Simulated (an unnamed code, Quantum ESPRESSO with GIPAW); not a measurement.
# Solid-state NMR of BaAlF5 by GIPAW

The task is to compute NMR shifts of BaAlF5 site by site and to simulate its spectra.

Method: DFT, PBEsol, plane-wave PAW (pslibrary 1.0.0 recipes), scalar-relativistic, GIPAW; a patched development version of the program, in Quantum ESPRESSO with GIPAW 8.0dev (patched build).

## (1) The structure

It takes space group P2_12_12_1 (No. 19, orthorhombic). The conventional cell has a = 4.933 Å, b = 5.605 Å, c = 13.717 Å, α = 90.00°, β = 90.00°, γ = 90.00°. Nearest to Ba lie 11 F at 2.61 to 3.10 Å. Al has 6 F at 1.78 to 1.88 Å nearest. Nearest to F lie 2 Al at 1.86 to 1.88 Å and 1 Ba at 2.93 Å. Nearest to F lie 1 Al at 1.81 Å and 3 Ba at 2.82 to 2.96 Å. Nearest to F lie 1 Al at 1.79 Å and 3 Ba at 2.68 to 3.10 Å. Nearest to F lie 1 Al at 1.80 Å and 2 Ba at 2.61 to 2.73 Å. Farther neighbours and most contacts between anions are not listed.

The cell is an entry of the Crystallography Open Database; it need not be the form that is stable at ambient conditions.

This structure had its atoms relaxed beforehand (DFT, PBEsol, plane-wave PAW, default files (PAW set soft_2), scalar-relativistic, the unnamed code), starting from the database entry, since shieldings follow bond lengths closely.

## (2) Ground state

GIPAW is a response on top of the ground state, so the wavefunctions come first. Their errors pass straight into the induced current, hence the tight threshold. No empty states are asked for: the response is solved without them. The mesh has a spacing of 0.46 Å⁻¹ at most. The PAW files were made with ld1.x from the pslibrary 1.0.0 recipes, with GIPAW reconstruction switched on (the recipe of F slightly mended, as the packaged one fails to give a sound file).

The input, scf.in:

```
&control
  calculation = 'scf'
  prefix = 'x'
  outdir = './tmp/'
  pseudo_dir = './'
/
&system
  ibrav = 0
  nat = 28
  ntyp = 3
  ecutwfc = 55
  ecutrho = 330
  nbnd = 96
/
&electrons
  conv_thr = 1.0d-10
  mixing_beta = 0.7
  electron_maxstep = 100
/
ATOMIC_SPECIES
  Ba 137.327 Ba.pbesol-spn-kjpaw_psl.1.0.0-gipaw.UPF
  Al 26.982 Al.pbesol-n-kjpaw_psl.1.0.0-gipaw.UPF
  F 18.998 F.pbesol-n-kjpaw_psl.1.0.0-gipaw.UPF
CELL_PARAMETERS angstrom
  4.93290000 0.00000000 0.00000000
  0.00000000 5.60540000 0.00000000
  0.00000000 0.00000000 13.71680000
ATOMIC_POSITIONS crystal
  Ba 0.27090155 0.15869030 0.65623113
  Ba 0.77090155 0.34130970 0.34376887
  Ba 0.22909845 0.84130970 0.15623113
  Ba 0.72909845 0.65869030 0.84376887
  Al 0.68832794 0.65159103 0.58579908
  Al 0.18832794 0.84840897 0.41420092
  Al 0.81167206 0.34840897 0.08579908
  Al 0.31167206 0.15159103 0.91420092
  F 0.47171190 0.84011366 0.50331987
  F 0.97171190 0.65988634 0.49668013
  F 0.02828810 0.15988634 0.00331987
  F 0.52828810 0.34011366 0.99668013
  F 0.41126150 0.64668852 0.67268252
  F 0.91126150 0.85331148 0.32731748
  F 0.08873850 0.35331148 0.17268252
  F 0.58873850 0.14668852 0.82731748
  F 0.80232771 0.91665351 0.64540514
  F 0.30232771 0.58334649 0.35459486
  F 0.69767229 0.08334649 0.14540514
  F 0.19767229 0.41665351 0.85459486
  F 0.37384656 0.03526435 0.33093675
  F 0.87384656 0.46473565 0.66906325
  F 0.12615344 0.96473565 0.83093675
  F 0.62615344 0.53526435 0.16906325
  F 0.06433008 0.10567155 0.47591749
  F 0.56433008 0.39432845 0.52408251
  F 0.43566992 0.89432845 0.97591749
  F 0.93566992 0.60567155 0.02408251
K_POINTS automatic
  3 3 1 0 0 0
```

Launch:

```bash
> mpirun -np 8 pw.x -nk 2 -in scf.in > scf.out
```

The program printed:

```text
[...]
as large as its charge; the limit is 4.5
     Functions over the limit replaced by smooth ones with the moment of the charge, as mend_augmentation asks: 4
     This moves results (see INPUT_PW). Waves and levels in the save fit builds from 8.0dev_s219 on
     using ibrav=0 with symmetry is DISCOURAGED, use correct ibrav instead

     bravais-lattice index     =            0
     lattice parameter (alat)  =       9.3218  a.u.
     unit-cell volume          =    2559.5188 (a.u.)^3
     number of atoms/cell      =           28
     number of atomic types    =            3
     number of electrons       =       192.00
     number of Kohn-Sham states=           96
     kinetic-energy cutoff     =      55.0000  Ry
     charge density cutoff     =     330.0000  Ry
     scf convergence threshold =      1.0E-10
     mixing beta               =       0.7000
     number of iterations used =            8  plain     mixing
     Exchange-correlation= SLA-PW-PSX-PSC
                           (   1   4  10   8   0   0   0)
[...]
Ba               10.00   137.32700     Ba( 1.00)
     Al                3.00    26.98200     Al( 1.00)
     F                 7.00    18.99800     F ( 1.00)

      4 Sym. Ops. (no inversion) found ( 3 have fractional translation)
[...]
number of k points=     4
[...]
Dense  grid:   259041 G-vectors     FFT dimensions: (  54,  64, 150)

     Smooth grid:   140949 G-vectors     FFT dimensions: (  48,  54, 128)

     Check: negative core charge=   -0.000002

     Initial potential from superposition of free atoms

     starting charge     191.9286, renormalised to     192.0000
     Starting wfcs are  116 randomized atomic wfcs

     Self-consistent Calculation

     iteration #  1     ecut=    55.00 Ry     beta= 0.70
     Davidson diagonalization with overlap
     ethr =  1.00E-02,  avg # of iterations =  2.0

     total energy              =   -3051.54745821 Ry
     estimated scf accuracy    <       2.81540698 Ry

     iteration #  2     ecut=    55.00 Ry     beta= 0.70
     Davidson diagonalization with overlap
     ethr =  1.47E-03,  avg # of iterations =  3.0

     total energy              =   -3052.47554556 Ry
     estimated scf accuracy    <       2.29463697 Ry

     iteration #  3     ecut=    55.00 Ry     beta= 0.70
     Davidson diagonalization with overlap
     ethr =  1.20E-03,  avg # of iterations =  2.0

     total energy              =   -3052.86056582 Ry
     estimated scf accuracy    <       0.02387708 Ry

[...]
total energy              =   -3052.87728487 Ry
[...]
iteration # 13     ecut=    55.00 Ry     beta= 0.70
     Davidson diagonalization with overlap
     ethr =  2.77E-12,  avg # of iterations =  2.0

     total energy              =   -3052.87728487 Ry
     estimated scf accuracy    <          9.4E-10 Ry

     iteration # 14     ecut=    55.00 Ry     beta= 0.70
     Davidson diagonalization with overlap
     ethr =  4.88E-13,  avg # of iterations =  2.8

     End of self-consistent calculation
     [one-electron energies left out]

!    total energy              =   -3052.87728487 Ry
     total all-electron energy =    -70986.745682 Ry
     estimated scf accuracy    <          1.5E-11 Ry

     The total energy is the sum of the following terms:
     one-electron contribution =    -464.61602441 Ry
     hartree contribution      =     360.89481177 Ry
     xc contribution           =    -281.99088474 Ry
     ewald contribution        =    -843.68268162 Ry
     one-center paw contrib.   =   -1823.48250588 Ry

     convergence has been achieved in  14 iterations
[...]
JOB DONE.
```

Wall time 62 s (8 MPI ranks of Arm Neoverse V2, shared host); peak memory 2 GiB.

It converged in 14 cycles to an estimated accuracy of 1e-11 Ry, on 4 irreducible k-points.

## (3) Magnetic response

The job finds the current that a weak uniform field induces (applied as a long wave, q_gipaw) and the field that this current makes at each nucleus. On atoms with p or d valence electrons much of the paramagnetic part arises close to the nucleus, where the PAW partial waves rebuild the true states. pawproj makes the reconstruction use the PAW data sets' own projectors.

The input, nmr.in:

```
&inputgipaw
  job = 'nmr'
  prefix = 'x'
  tmp_dir = './tmp/'
  restart_mode = 'from_scratch'
  verbosity = 'low'
  q_gipaw = 0.01
  spline_ps = .true.
  conv_threshold = 1.0d-14
  use_nmr_macroscopic_shape = .false.
  pawproj(1) = .true.
  pawproj(2) = .true.
  pawproj(3) = .true.
/
```

Launch:

```bash
> mpirun -np 8 gipaw.x -in nmr.in > nmr.out
```

The program printed:

```text
[banner, memory and clock lines left out]
[a note of our patched build left out]

     Parallelizing q-star over 1 images

     IMPORTANT: XC functional enforced from input :
     Exchange-correlation= PBESOL
                           (   1   4  10   8   0   0   0)
     Any further DFT definition will be discarded
     Please, verify this is what you really want

     In Ba.pbesol-spn-kjpaw_psl.1.0.0-gipaw.UPF the largest augmentation function (projectors 4 and 5, L = 2) is 20.3 times
     as large as its charge; the limit is 4.5
     Functions over the limit replaced by smooth ones with the moment of the charge, as in the saved run: 4

     Check: negative core charge=   -0.000002
[...]
projs nearly linearly dependent: l=0  n1,n2= 1, 2  s=  0.99040722
[...]
alpha_pv=     46.2771 eV

     spline_ps is .false., expect some extrapolation errors

     q-space interpolation up to    66.00 Rydberg

     GIPAW job: nmr
     NMR macroscopic correction: no
[...]
Computing the magnetic susceptibility     isolve=0    ethr=  0.1000E-13
     Starting from scratch
     k-point #    1 of     4      pool #  1    cpu time:       1.7
[...]
End of magnetic susceptibility calculation

     f-sum rule (1st term):
          -176.3538          0.0000          0.0000
             0.0000       -176.3722          0.0000
             0.0000          0.0000       -176.4108

     f-sum rule (2nd term):
            -6.1989          0.0000          0.0000
             0.0000         -6.1736          0.0000
             0.0000          0.0000         -6.1563

     f-sum rule (should be  -182.4921):
          -182.5527          0.0000          0.0000
             0.0000       -182.5458          0.0000
             0.0000          0.0000       -182.5672

[... susceptibilities left out ...]
     Contributions to the NMR chemical shifts: -------------------------------

     Macroscopic shape contribution in ppm:                    0.00
             0.0000          0.0000          0.0000
             0.0000          0.0000          0.0000
             0.0000          0.0000          0.0000

     Core contribution in ppm:

     Atom  1  Ba  pos: (  0.270902  0.180324  1.824767)  core sigma:        6128.20
     Atom  2  Ba  pos: (  0.770902  0.387840  0.955910)  core sigma:        6128.20
     Atom  3  Ba  pos: (  0.229098  0.956005  0.434428)  core sigma:        6128.20
     Atom  4  Ba  pos: (  0.729098  0.748489  2.346248)  core sigma:        6128.20
     Atom  5  Al  pos: (  0.688328  0.740422  1.628918)  core sigma:         765.91
     Atom  6  Al  pos: (  0.188328  0.964072  1.151759)  core sigma:         765.91
     Atom  7  Al  pos: (  0.811672  0.395907  0.238580)  core sigma:         765.91
     Atom  8  Al  pos: (  0.311672  0.172257  2.542097)  core sigma:         765.91
     Atom  9  F   pos: (  0.471712  0.954646  1.399570)  core sigma:         305.83
     Atom 10  F   pos: (  0.971712  0.749848  1.381107)  core sigma:         305.83
     Atom 11  F   pos: (  0.028288  0.181684  0.009231)  core sigma:         305.83
     Atom 12  F   pos: (  0.528288  0.386481  2.771445)  core sigma:         305.83
     Atom 13  F   pos: (  0.411262  0.734851  1.870513)  core sigma:         305.83
     Atom 14  F   pos: (  0.911261  0.969643  0.910164)  core sigma:         305.83
     Atom 15  F   pos: (  0.088738  0.401478  0.480174)  core sigma:         305.83
     Atom 16  F   pos: (  0.588739  0.166686  2.300502)  core sigma:         305.83
     Atom 17  F   pos: (  0.802328  1.041620  1.794663)  core sigma:         305.83
     Atom 18  F   pos: (  0.302328  0.662874  0.986014)  core sigma:         305.83
[...]
Atom 27  F   pos: (  0.435670  1.016252  2.713711)  core sigma:         305.83
     Atom 28  F   pos: (  0.935670  0.688242  0.066966)  core sigma:         305.83

     Bare contribution in ppm:

     Atom  1  Ba  pos: (  0.270902  0.180324  1.824767)  bare sigma:         108.20
[...]
Atom  2  Ba  pos: (  0.770902  0.387840  0.955910)  bare sigma:         108.20
[...]
Atom  3  Ba  pos: (  0.229098  0.956005  0.434428)  bare sigma:         108.20
[...]
Atom  4  Ba  pos: (  0.729098  0.748489  2.346248)  bare sigma:         108.20
[...]
Atom  5  Al  pos: (  0.688328  0.740422  1.628918)  bare sigma:         -18.82
[...]
Atom  6  Al  pos: (  0.188328  0.964072  1.151759)  bare sigma:         -18.82
[...]
Atom  7  Al  pos: (  0.811672  0.395907  0.238580)  bare sigma:         -18.82
[...]
Atom  8  Al  pos: (  0.311672  0.172257  2.542097)  bare sigma:         -18.82
[...]
Atom  9  F   pos: (  0.471712  0.954646  1.399570)  bare sigma:          89.78
[...]
Atom 10  F   pos: (  0.971712  0.749848  1.381107)  bare sigma:          89.78
[...]
Atom 11  F   pos: (  0.028288  0.181684  0.009231)  bare sigma:          89.78
[...]
Atom 12  F   pos: (  0.528288  0.386481  2.771445)  bare sigma:          89.78
[...]
Atom 13  F   pos: (  0.411262  0.734851  1.870513)  bare sigma:          81.78
[...]
Atom  7  Al  pos: (  0.811672  0.395907  0.238580)  para_lq sigma:          -8.16
[...]
Atom  8  Al  pos: (  0.311672  0.172257  2.542097)  para_lq sigma:          -8.16
[...]
Atom  9  F   pos: (  0.471712  0.954646  1.399570)  para_lq sigma:        -299.30
[...]
Atom 10  F   pos: (  0.971712  0.749848  1.381107)  para_lq sigma:        -299.30
[...]
Atom 11  F   pos: (  0.028288  0.181684  0.009231)  para_lq sigma:        -299.30
[...]
Atom 12  F   pos: (  0.528288  0.386481  2.771445)  para_lq sigma:        -299.30
[...]
Atom 13  F   pos: (  0.411262  0.734851  1.870513)  para_lq sigma:        -304.18
[...]
Atom 14  F   pos: (  0.911261  0.969643  0.910164)  para_lq sigma:        -304.18
[...]
Atom 15  F   pos: (  0.088738  0.401478  0.480174)  para_lq sigma:        -304.18
[...]
Atom 16  F   pos: (  0.588739  0.166686  2.300502)  para_lq sigma:        -304.18
[...]
Atom 17  F   pos: (  0.802328  1.041620  1.794663)  para_lq sigma:        -302.71
[...]
Atom 18  F   pos: (  0.302328  0.662874  0.986014)  para_lq sigma:        -302.71
[...]
Atom 27  F   pos: (  0.435670  1.016252  2.713711)  para_lq sigma:        -301.02
[...]
Atom 28  F   pos: (  0.935670  0.688242  0.066966)  para_lq sigma:        -301.02
[...]
Total NMR chemical shifts in ppm: ---------------------------------------
     (adopting the Simpson convention for anisotropy and asymmetry)-----------

     Atom  1  Ba  pos: (  0.270902  0.180324  1.824767)  Total sigma:        5360.62
          5339.6896         -7.2639         -1.9709
            -6.0117       5352.2273        -29.6426
             2.1628        -35.1937       5389.9346

     Ba      1    anisotropy:     72.20    eta:    0.2671
[...]
Atom  2  Ba  pos: (  0.770902  0.387840  0.955910)  Total sigma:        5360.62
[... its tensor is left out ...]
     Atom  3  Ba  pos: (  0.229098  0.956005  0.434428)  Total sigma:        5360.62
[... its tensor is left out ...]
     Atom  4  Ba  pos: (  0.729098  0.748489  2.346248)  Total sigma:        5360.62
[... its tensor is left out ...]
     Atom  5  Al  pos: (  0.688328  0.740422  1.628918)  Total sigma:         540.57
           534.5513          4.8232          3.7875
             5.8918        548.0773          8.8849
             2.6623          8.6107        539.0884

     Al      5    anisotropy:     22.09    eta:    0.0736
[...]
Atom  6  Al  pos: (  0.188328  0.964072  1.151759)  Total sigma:         540.57
[... its tensor is left out ...]
     Atom  7  Al  pos: (  0.811672  0.395907  0.238580)  Total sigma:         540.57
[... its tensor is left out ...]
     Atom  8  Al  pos: (  0.311672  0.172257  2.542097)  Total sigma:         540.57
[... its tensor is left out ...]
     Atom  9  F   pos: (  0.471712  0.954646  1.399570)  Total sigma:         294.50
           296.3651        -15.0140         22.4952
           -13.4689        283.9531         -2.0462
            22.1720         -3.9565        303.1802

     F       9    anisotropy:     46.79    eta:    0.5585
[...]
Atom 10  F   pos: (  0.971712  0.749848  1.381107)  Total sigma:         294.50
[... its tensor is left out ...]
     Atom 11  F   pos: (  0.028288  0.181684  0.009231)  Total sigma:         294.50
[... its tensor is left out ...]
     Atom 12  F   pos: (  0.528288  0.386481  2.771445)  Total sigma:         294.50
[... its tensor is left out ...]
     Atom 13  F   pos: (  0.411262  0.734851  1.870513)  Total sigma:         252.78
           242.7658          6.6761         15.4270
             7.7638        270.6131         -2.0781
            17.2620         -2.5844        244.9488

     F      13    anisotropy:    -39.56    eta:    0.4965
[...]
Atom 14  F   pos: (  0.911261  0.969643  0.910164)  Total sigma:         252.78
[... its tensor is left out ...]
     Atom 15  F   pos: (  0.088738  0.401478  0.480174)  Total sigma:         252.78
[... its tensor is left out ...]
     Atom 16  F   pos: (  0.588739  0.166686  2.300502)  Total sigma:         252.78
[... its tensor is left out ...]
     Atom 17  F   pos: (  0.802328  1.041620  1.794663)  Total sigma:         266.72
           295.3332         31.5970          2.8486
            28.4393        272.1142          9.7431
            -1.2346          5.1780        232.7188

     F      17    anisotropy:     74.21    eta:    0.4494
[...]
Atom 18  F   pos: (  0.302328  0.662874  0.986014)  Total sigma:         266.72
[... its tensor is left out ...]
     Atom 19  F   pos: (  0.697672  0.094709  0.404325)  Total sigma:         266.72
[... its tensor is left out ...]
     Atom 20  F   pos: (  0.197672  0.473456  2.376352)  Total sigma:         266.72
[... its tensor is left out ...]
     Atom 21  F   pos: (  0.373847  0.040072  0.920228)  Total sigma:         239.53
           249.3060         48.1799          6.1552
            48.1902        238.0675          7.3894
            13.7693         13.1822        231.2044

     F      21    anisotropy:     83.78    eta:    0.5894
[...]
Atom 22  F   pos: (  0.873847  0.528093  1.860449)  Total sigma:         239.53
[... its tensor is left out ...]
     Atom 23  F   pos: (  0.126153  1.096258  2.310566)  Total sigma:         239.53
[... its tensor is left out ...]
     Atom 24  F   pos: (  0.626153  0.608237  0.470110)  Total sigma:         239.53
[... its tensor is left out ...]
     Atom 25  F   pos: (  0.064330  0.120078  1.323373)  Total sigma:         245.54
           227.3289        -16.9847         37.8548
           -18.3818        229.7418        -12.2103
            37.6241        -11.5533        279.5361

     F      25    anisotropy:     87.86    eta:    0.4499
[...]
Atom 26  F   pos: (  0.564330  0.448087  1.457304)  Total sigma:         245.54
[... its tensor is left out ...]
     Atom 27  F   pos: (  0.435670  1.016252  2.713711)  Total sigma:         245.54
[... its tensor is left out ...]
     Atom 28  F   pos: (  0.935670  0.688242  0.066966)  Total sigma:         245.54
[... its tensor is left out ...]
```

Wall time 16 min (8 MPI ranks); peak memory 2 GiB.

The f-sum rule is met to 0.075 of 182.5 (0.04 %). Converged shieldings require that this miss be small, but a small miss does not prove them. This build smooths some augmentation functions of the files as it reads them, which, it says, moves results; by how much was not measured here.

From the symmetric part of each tensor, with principal values σ11 ≤ σ22 ≤ σ33: σ_iso is their mean, the span is σ33 − σ11 and the skew 3(σ_iso − σ22)/span. (gipaw.x prints an anisotropy in another convention.)

```tsv
site	atom no.	atoms in cell	σ_iso (ppm)	span (ppm)	skew
Ba	1	4	5361	79	0.67
Al	5	4	540.6	22.6	0.90
F(1)	9	4	294.5	55.5	0.37
F(2)	13	4	252.8	46.1	-0.43
F(3)	17	4	266.7	85.3	0.48
F(4)	21	4	239.5	100.2	0.34
F(5)	25	4	245.5	101.0	0.48
```

The macroscopic shape term is switched off. For a spherical sample the valence susceptibility of this run would add about 9 ppm to every site, a rough estimate, since the susceptibility converges slowly and lacks part of the PAW terms. Differences within the crystal don't depend on it, but shieldings of different compounds can't be compared to better than a few ppm without it.

In this run the largest span is that of F(5) (site symmetry 1), with principal values 203.1, 229.4 and 304.1 ppm.

(Part 1 of 2 ends here.)

[Banner, clock, file and message-heading lines were taken out of the pw.x and gipaw.x logs.]

[Logs are printed without paths, hosts, clocks, repeated set-up lines and the standing remarks that a program may print on its own settings, such as how far it seeks lower states.]

[Hosts, paths, dates, database ids (printed as entryN), source tags and the programs' standing remarks are cut or masked in the printed files.]

[Where no reference line passes its bar on scatter, no shift is given, so a measured shift of this compound may stand uncompared.]
